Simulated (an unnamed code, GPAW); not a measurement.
# Which magnetic ion is it?

A crystal has the composition CdM2O4, where M is a 3d element. A calculation (PBE+U, spin-orbit coupling in second variation, the unnamed code) gives:

| Item | Value |
| --- | --- |
| S | 5/2 |
| g, averaged over the cell's ions | 2.0108 (isotropic) |
| moment in its sphere | 3.96 μB |

**Question.** Which ion is it, and why?

The crystal is CdFe2O4, space group Fd-3m. The spin sits on Fe, with 6 O at 2.04 Å round it. With the usual charges of the other elements M must be +3. The high-spin ion of that charge with S = 5/2 in this row is Fe³⁺ high-spin d⁵. Low-spin ions are left aside. The shift from the free-electron value is small, as for a half-filled shell without orbital momentum.

Cost of the run (unnamed code, SCF and magnetic anisotropy, PBE+U, spin-polarised, CdFe2O4, 14 atoms, k-mesh 3×3×3, cutoff 420 eV): 63 s of wall time on 4 threads of Arm Neoverse V2, shared host.

[Hosts, paths, dates, database ids (printed as entryN), source tags and the programs' standing remarks are cut or masked in the printed files.]
